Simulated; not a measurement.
# LuAlO3 (Pnma): a many-body input that goes wrong, and its mend

A first try at the G0W0 gap of LuAlO3 (Pnma), what the program said, and an input that works.

Method: G0W0 on LDA, plane waves, PAW.

In doubt: one-shot GW on d or f shells is unsure, so the values of those runs are not to be relied on.

## 1. Starting point

It takes space group Pnma (No. 62, orthorhombic). Conventional cell: a = 5.362 Å, b = 7.360 Å, c = 5.120 Å, α = 90.00°, β = 90.00°, γ = 90.00°. Nearest to Lu lie 8 O at 2.19 to 2.59 Å. Nearest to Al lie 6 O at 1.92 to 1.94 Å. Nearest to O lie 2 Al at 1.92 Å and 2 Lu at 2.19 to 2.25 Å. Nearest to O lie 2 Al at 1.92 to 1.94 Å and 3 Lu at 2.23 to 2.59 Å. Farther neighbours and most contacts between anions are not listed.

The cell and positions are those that the Materials Project relaxed with its own functionals (PBE, PBE+U or r2SCAN), kept fixed. Spin-orbit coupling is left out unless a step names it. The default PAW set here is soft_2. Its files were made with PBE.

## 2. First try

input.yaml reads:

```yaml
crystal:
  lattice:
    - [5.361787, 0.0, 0.0]
    - [0.0, 7.36044, 0.0]
    - [0.0, 0.0, 5.119996]
  atoms:
    - { symbol: Lu, position: [0.936424, 0.75, 0.017124] }
    - { symbol: Lu, position: [0.436424, 0.75, 0.482876] }
    - { symbol: Lu, position: [0.563576, 0.25, 0.517124] }
    - { symbol: Lu, position: [0.063576, 0.25, 0.982876] }
    - { symbol: Al, position: [0.5, 0.0, 0.0] }
    - { symbol: Al, position: [0.5, 0.5, 0.0] }
    - { symbol: Al, position: [0.0, 0.0, 0.5] }
    - { symbol: Al, position: [0.0, 0.5, 0.5] }
    - { symbol: O, position: [0.46717, 0.25, 0.102102] }
    - { symbol: O, position: [0.200364, 0.552919, 0.198775] }
    - { symbol: O, position: [0.200364, 0.947081, 0.198775] }
    - { symbol: O, position: [0.700364, 0.947081, 0.301225] }
    - { symbol: O, position: [0.700364, 0.552919, 0.301225] }
    - { symbol: O, position: [0.96717, 0.25, 0.397898] }
    - { symbol: O, position: [0.03283, 0.75, 0.602102] }
    - { symbol: O, position: [0.299636, 0.052919, 0.698775] }
    - { symbol: O, position: [0.299636, 0.447081, 0.698775] }
    - { symbol: O, position: [0.799636, 0.052919, 0.801225] }
    - { symbol: O, position: [0.799636, 0.447081, 0.801225] }
    - { symbol: O, position: [0.53283, 0.75, 0.897898] }
kpoints:
  mp_grid: { grid: [2, 2, 2] }
hamiltonian:
  xc: lda
scf:
  occupations: { method: fixed }
gw:
  n_empty_bands: 328
  ecut_chi: 10
  qp_bands: [v4, c4]
  qp_kpoints: band_edges
  screening: { model: contour_deformation }
```

On the command line:

```sh
dft run input.yaml --threads 24 --pin off --max-ram 82944MiB --backend cuda --events-out ev --progress --plain --runs-dir out --devices 1 --max-vram 78GiB
```

Numbers of over 12 decimals in the logs are rounded to 6 here.

Log:

```text
GPUs: using 1 of 1 available (devices: 1).
Engine: dft, aarch64-unknown-linux-gnu
Pseudopotentials: kind: paw
Pseudopotential: Lu, paw, valence charge 25, recommended cutoff 420 eV (normal), Lu.paw
Pseudopotential: Al, paw, valence charge 3, recommended cutoff 420 eV (normal), Al.paw
Pseudopotential: O, paw, valence charge 6, recommended cutoff 420 eV (normal), O.paw
Functional definition: SPW92
  exchange = slater_x
  correlation = pw_c
[...]
Crystal: 20 atoms, lattice volume = 202.061 Å³
Basis set: ecut = 420 eV, 3969 PW (Γ)
Bands: 112, of which v1, the nominal top of the filled ones, is band 92 counted from 1 (91 counted from 0)
Symmetry: 8 space group operations
Space group: Pnma (ITA 62), of the structure as read, at distance tolerance 5.9e-5 Å
k-points: 8
Non-local potential: Lu, projectors of the file, l = 0: 3, l = 1: 2, l = 2: 2, l = 3: 3
Non-local potential: Al, projectors of the file, l = 0: 2, l = 1: 2, l = 2: 1
Non-local potential: O, projectors of the file, l = 0: 2, l = 1: 2, l = 2: 1
PAW form: soft (Blöchl's): semilocal exchange-correlation on the pseudo side does not see the compensation charge
PAW frozen core: Lu, regenerated for the run's functional, and the local potential with it (the file was generated under x = pbe(κ = 0.804, μ = 0.219515), c = pbe(β = 0.066725))
PAW frozen core: Al, regenerated for the run's functional, and the local potential with it (the file was generated under x = pbe(κ = 0.804, μ = 0.219515), c = pbe(β = 0.066725))
PAW frozen core: O, regenerated for the run's functional, and the local potential with it (the file was generated under x = pbe(κ = 0.804, μ = 0.219515), c = pbe(β = 0.066725))
PAW one-centre angular grid: Lu, 590 points (default); XC on 64 Gauss nodes
PAW one-centre angular grid: Al, 110 points (default); XC on 64 Gauss nodes
PAW one-centre angular grid: O, 110 points (default); XC on 64 Gauss nodes
Initial density: superposition of atomic densities (neutral atoms: chi_scale 0, normalization atom), corrected by the library's trained network
Initial wavefunctions: pseudopotential atomic-orbital guess
[...]
Functional: x = slater, c = lda
SCF iter   1: F=—  HF=-66725.527532 eV  |F-HF|=—  |Δ(HF+E_count)|=         —  Δρ=1.91e-2  dr2=6.73e-1  ethr=1.77e-3  ⟨swp⟩=6.0  Hψ=3539  notcnv=0  defer=130
preconditioner: auto → Resta (q_TF=auto, 2.686 Å⁻¹)  ε∞=6.4  [insulator: Δε(μ)=5.439 eV  Ē_g=14.866 eV  n_scr=62 (ndim 8)  ℏωp=34.7 eV  f_vac=0.000  ε∞_Penn≈6.4]
SCF iter   2: F=—  HF=-66725.336685 eV  |F-HF|=—  |Δ(HF+E_count)|=   1.91e-1  Δρ=4.68e-3  dr2=2.15e-2  ethr=3.66e-4  ⟨swp⟩=3.6  Hψ=1772  notcnv=0  defer=140
SCF iter   3: F=—  HF=-66725.331329 eV  |F-HF|=—  |Δ(HF+E_count)|=   5.36e-3  Δρ=2.45e-3  dr2=7.34e-3  ethr=1.17e-5  ⟨swp⟩=2.9  Hψ=1388  notcnv=0  defer=140
SCF iter   4: F=—  HF=-66725.331133 eV  |F-HF|=—  |Δ(HF+E_count)|=   1.96e-4  Δρ=1.02e-3  dr2=1.38e-3  ethr=3.99e-6  ⟨swp⟩=4.0  Hψ=1923  notcnv=0  defer=140
SCF iter   5: F=—  HF=-66725.328979 eV  |F-HF|=—  |Δ(HF+E_count)|=   2.15e-3  Δρ=2.70e-4  dr2=9.21e-5  ethr=7.49e-7  ⟨swp⟩=3.0  Hψ=2234  notcnv=0  defer=140
SCF iter   6: F=—  HF=-66725.328972 eV  |F-HF|=—  |Δ(HF+E_count)|=   7.09e-6  Δρ=8.45e-5  dr2=1.56e-5  ethr=5.01e-8  ⟨swp⟩=2.2  Hψ=1652  notcnv=0  defer=132
SCF iter   7: F=—  HF=-66725.328966 eV  |F-HF|=—  |Δ(HF+E_count)|=   6.21e-6  Δρ=3.32e-5  dr2=1.81e-6  ethr=8.50e-9  ⟨swp⟩=2.6  Hψ=1897  notcnv=0  defer=135
SCF iter   8: F=—  HF=-66725.328966 eV  |F-HF|=—  |Δ(HF+E_count)|=   3.29e-7  Δρ=1.74e-5  dr2=5.35e-7  ethr=9.84e-10  ⟨swp⟩=3.4  Hψ=2099  notcnv=0  defer=135
SCF iter   9: F=-66725.328965 eV  HF=-66725.328965 eV  |F-HF|=4.84e-8  |Δ(HF+E_count)|=   1.48e-7  Δρ=4.82e-6  dr2=5.70e-8  ethr=5.43e-11  ⟨swp⟩=14.0  Hψ=6165  notcnv=0
SCF 1 converged in 9 iterations: F = -66725.328965 eV  dr2 = 5.70e-8
[...]
NSCF: frozen V_eff on 8 k-points
[...]
SCF converged after 9 iterations
[...]
0    96     18.0753   -10.9055    -4.0828   -17.1381  0.8577    20.2618    20.2250  root
     1    89     11.0916   -30.4802     4.0408   -24.4855  0.8510     9.1062     9.1378  root
     1    90     11.0916   -30.4802     4.0408   -24.4855  0.8510     9.1062     9.1378  root
     1    91     11.3895   -31.8301     4.0354   -25.7314  0.8520     9.2915     9.3263  root
     1    92     11.3895   -31.8301     4.0354   -25.7314  0.8520     9.2915     9.3263  root
     1    93     17.7051    -9.5174    -4.0837   -15.7288  0.8598    19.8675    19.8328  root
     1    94     17.7051    -9.5174    -4.0837   -15.7288  0.8598    19.8675    19.8328  root
     1    95     18.3646   -10.1125    -4.0975   -16.4122  0.8598    20.6046    20.5669  root
     1    96     18.3646   -10.1125    -4.0975   -16.4122  0.8598    20.6046    20.5669  root
     2    89     11.2116   -30.1421     4.0226   -24.2561  0.8518     9.3200     9.3482  root
     2    90     11.2116   -30.1421     4.0226   -24.2561  0.8518     9.3200     9.3482  root
     2    91     11.2619   -31.4572     4.0335   -25.4031  0.8517     9.2079     9.2413  root
     2    92     11.2619   -31.4572     4.0335   -25.4031  0.8517     9.2079     9.2413  root
     2    93     17.8489   -10.1541    -3.9948   -16.3232  0.8623    20.0578    20.0232  root
[...]
7    92     11.2172   -31.8854     4.1282   -25.6128  0.8500     9.0336     9.0729  root
     7    93     18.3251    -9.9904    -4.1362   -16.2611  0.8572    20.4963    20.4595  root
     7    94     18.3251    -9.9904    -4.1362   -16.2611  0.8572    20.4963    20.4595  root
     7    95     18.3251    -9.9904    -4.1362   -16.2611  0.8572    20.4963    20.4595  root
     7    96     18.3251    -9.9904    -4.1362   -16.2611  0.8572    20.4963    20.4595  root
```

The job ended after 6.5 s (1 × NVIDIA GB200 (shared by 2 runs) with 24 threads of Arm Neoverse V2, shared host; peak memory 1.4 GiB).

Q: What is the fault?

The run ended normally, though the input holds a fault or crude settings.

The fault: screening cutoff of 10 eV. Nearly all local fields and short-range correlation are left out.

It printed a gap of 8.99 eV, which is an artefact of the settings.

## 3. A better input

G0W0 replaces the xc potential by the self-energy, built once from these orbitals. Only a window of levels is corrected, while the sums run over the empty bands that the input names.

Changes to input.yaml since step 2:

```diff
@@ -27,3 +27,3 @@
 kpoints:
-  mp_grid: { grid: [2, 2, 2] }
+  mp_grid: { grid: [4, 2, 4] }
 hamiltonian:
@@ -33,4 +33,4 @@
 gw:
-  n_empty_bands: 328
-  ecut_chi: 10
+  n_empty_bands: 431
+  ecut_chi: 96
   qp_bands: [v4, c4]
```

Log:

```text
GPUs: using 1 of 1 available (devices: 1).
[...]
Crystal: 20 atoms, lattice volume = 202.061 Å³
Basis set: ecut = 420 eV, 3969 PW (Γ)
Bands: 112, of which v1, the nominal top of the filled ones, is band 92 counted from 1 (91 counted from 0)
[... 1 set-up line as in the run before ...]
[...]
k-points: 18 of 32
[...]
SCF iter   1: F=—  HF=-66725.577460 eV  |F-HF|=—  |Δ(HF+E_count)|=         —  Δρ=1.93e-2  dr2=6.89e-1  ethr=1.77e-3  ⟨swp⟩=6.0  Hψ=8147  notcnv=0  defer=294
[...]
SCF iter   9: F=-66725.379414 eV  HF=-66725.379414 eV  |F-HF|=2.96e-8  |Δ(HF+E_count)|=   1.42e-7  Δρ=4.49e-6  dr2=4.91e-8  ethr=5.43e-11  ⟨swp⟩=13.7  Hψ=14619  notcnv=0
SCF 1 converged in 9 iterations: F = -66725.379414 eV  dr2 = 4.91e-8
[...]
NSCF: frozen V_eff on 18 k-points
[...]
SCF converged after 9 iterations
[...]
10    96     18.2433   -10.5549    -4.5409   -16.7218  0.8312    19.8899    19.8693  root
    11    89     11.1958   -31.1660     5.1782   -25.0513  0.7842    10.2511    10.2593  root
    11    90     11.1958   -31.1660     5.1782   -25.0513  0.7842    10.2511    10.2593  root
    11    91     11.2483   -32.3195     5.2312   -26.0954  0.7847    10.2462    10.2554  root
    11    92     11.2483   -32.3195     5.2312   -26.0954  0.7847    10.2462    10.2554  root
    11    93     17.9168    -9.7241    -4.5836   -15.8871  0.8333    19.5156    19.4961  root
    11    94     17.9168    -9.7241    -4.5836   -15.8871  0.8333    19.5156    19.4961  root
    11    95     18.1037   -10.4856    -4.5303   -16.6359  0.8320    19.7440    19.7237  root
[...]
17    93     18.3250   -10.0251    -4.6232   -16.2607  0.8295    19.9588    19.9374  root
    17    94     18.3250   -10.0251    -4.6232   -16.2607  0.8295    19.9588    19.9374  root
    17    95     18.3250   -10.0251    -4.6232   -16.2607  0.8295    19.9588    19.9374  root
    17    96     18.3250   -10.0251    -4.6232   -16.2607  0.8295    19.9588    19.9374  root
```

Wall time 18 s (1 × NVIDIA GB200 (shared by 2 runs) with 24 threads); peak memory 2.5 GiB.

This step gave:

| Quantity | Value |
| --- | --- |
| bands summed | 523 |
| RPA ε∞ on this mesh (eigenvalues) | 3.954, 4.052, 4.122 |
| plane waves in the screening matrix | 415 |
| q-points in the mesh | 32 |
| G0W0 gap on the mesh | 7.637 eV |
| k of the valence top | 0, 0, 0 |
| k of the conduction bottom | 0, 0, 0 |
| starting gap on the mesh | 5.618 eV |
| Z at the valence top | 0.7870 |
| Z at the conduction bottom | 0.8381 |
| least direct G0W0 gap on the computed points | 7.637 eV |

The gap on the mesh goes from 5.62 eV to 7.64 eV, a correction of +2.02 eV. Between the two edge states, bare exchange in place of the xc potential would open the gap by 10.92 eV, and correlation takes back 8.90 eV.

## 4. Outcome

| Item | Value |
| --- | --- |
| first try | converged after 6.5 s |
| better run | G0W0 gap on the mesh 7.64 eV (4×2×4 mesh, 431 empty bands, screening to 96 eV) |

**Reading.** The second run differs in: mesh, empty bands and screening cutoff (eV). Bands and cutoff are finite, so the gap is not at the basis limit. The miss can reach some tenths of an eV and take either sign; the mesh is an error of its own. The 4×2×4 mesh is coarse for this cell (its supercell is 15 Å along the shortest edge). The RPA ε∞ on it, from the LDA start, is 3.95, 4.05 and 4.12; such meshes misread the long-range screening, most where the gap is narrow. The many-body steps are scalar-relativistic: spin-orbit coupling is not in them.

[Paths, hosts, dates, memory and timing lines, banners, echoed tables and standing remarks are left out of the program output.]

[Logs are printed without paths, hosts, clocks, repeated set-up lines and the standing remarks that a program may print on its own settings, such as how far it seeks lower states.]

[Runs of the session that timed out or met a known fault of the program may be left out.]

[Cells called generated may have been cut or substituted from an entry of the Crystallography Open Database or the Materials Project.]

[Hosts, paths, dates, database ids (printed as entryN), source tags and the programs' standing remarks are cut or masked in the printed files.]
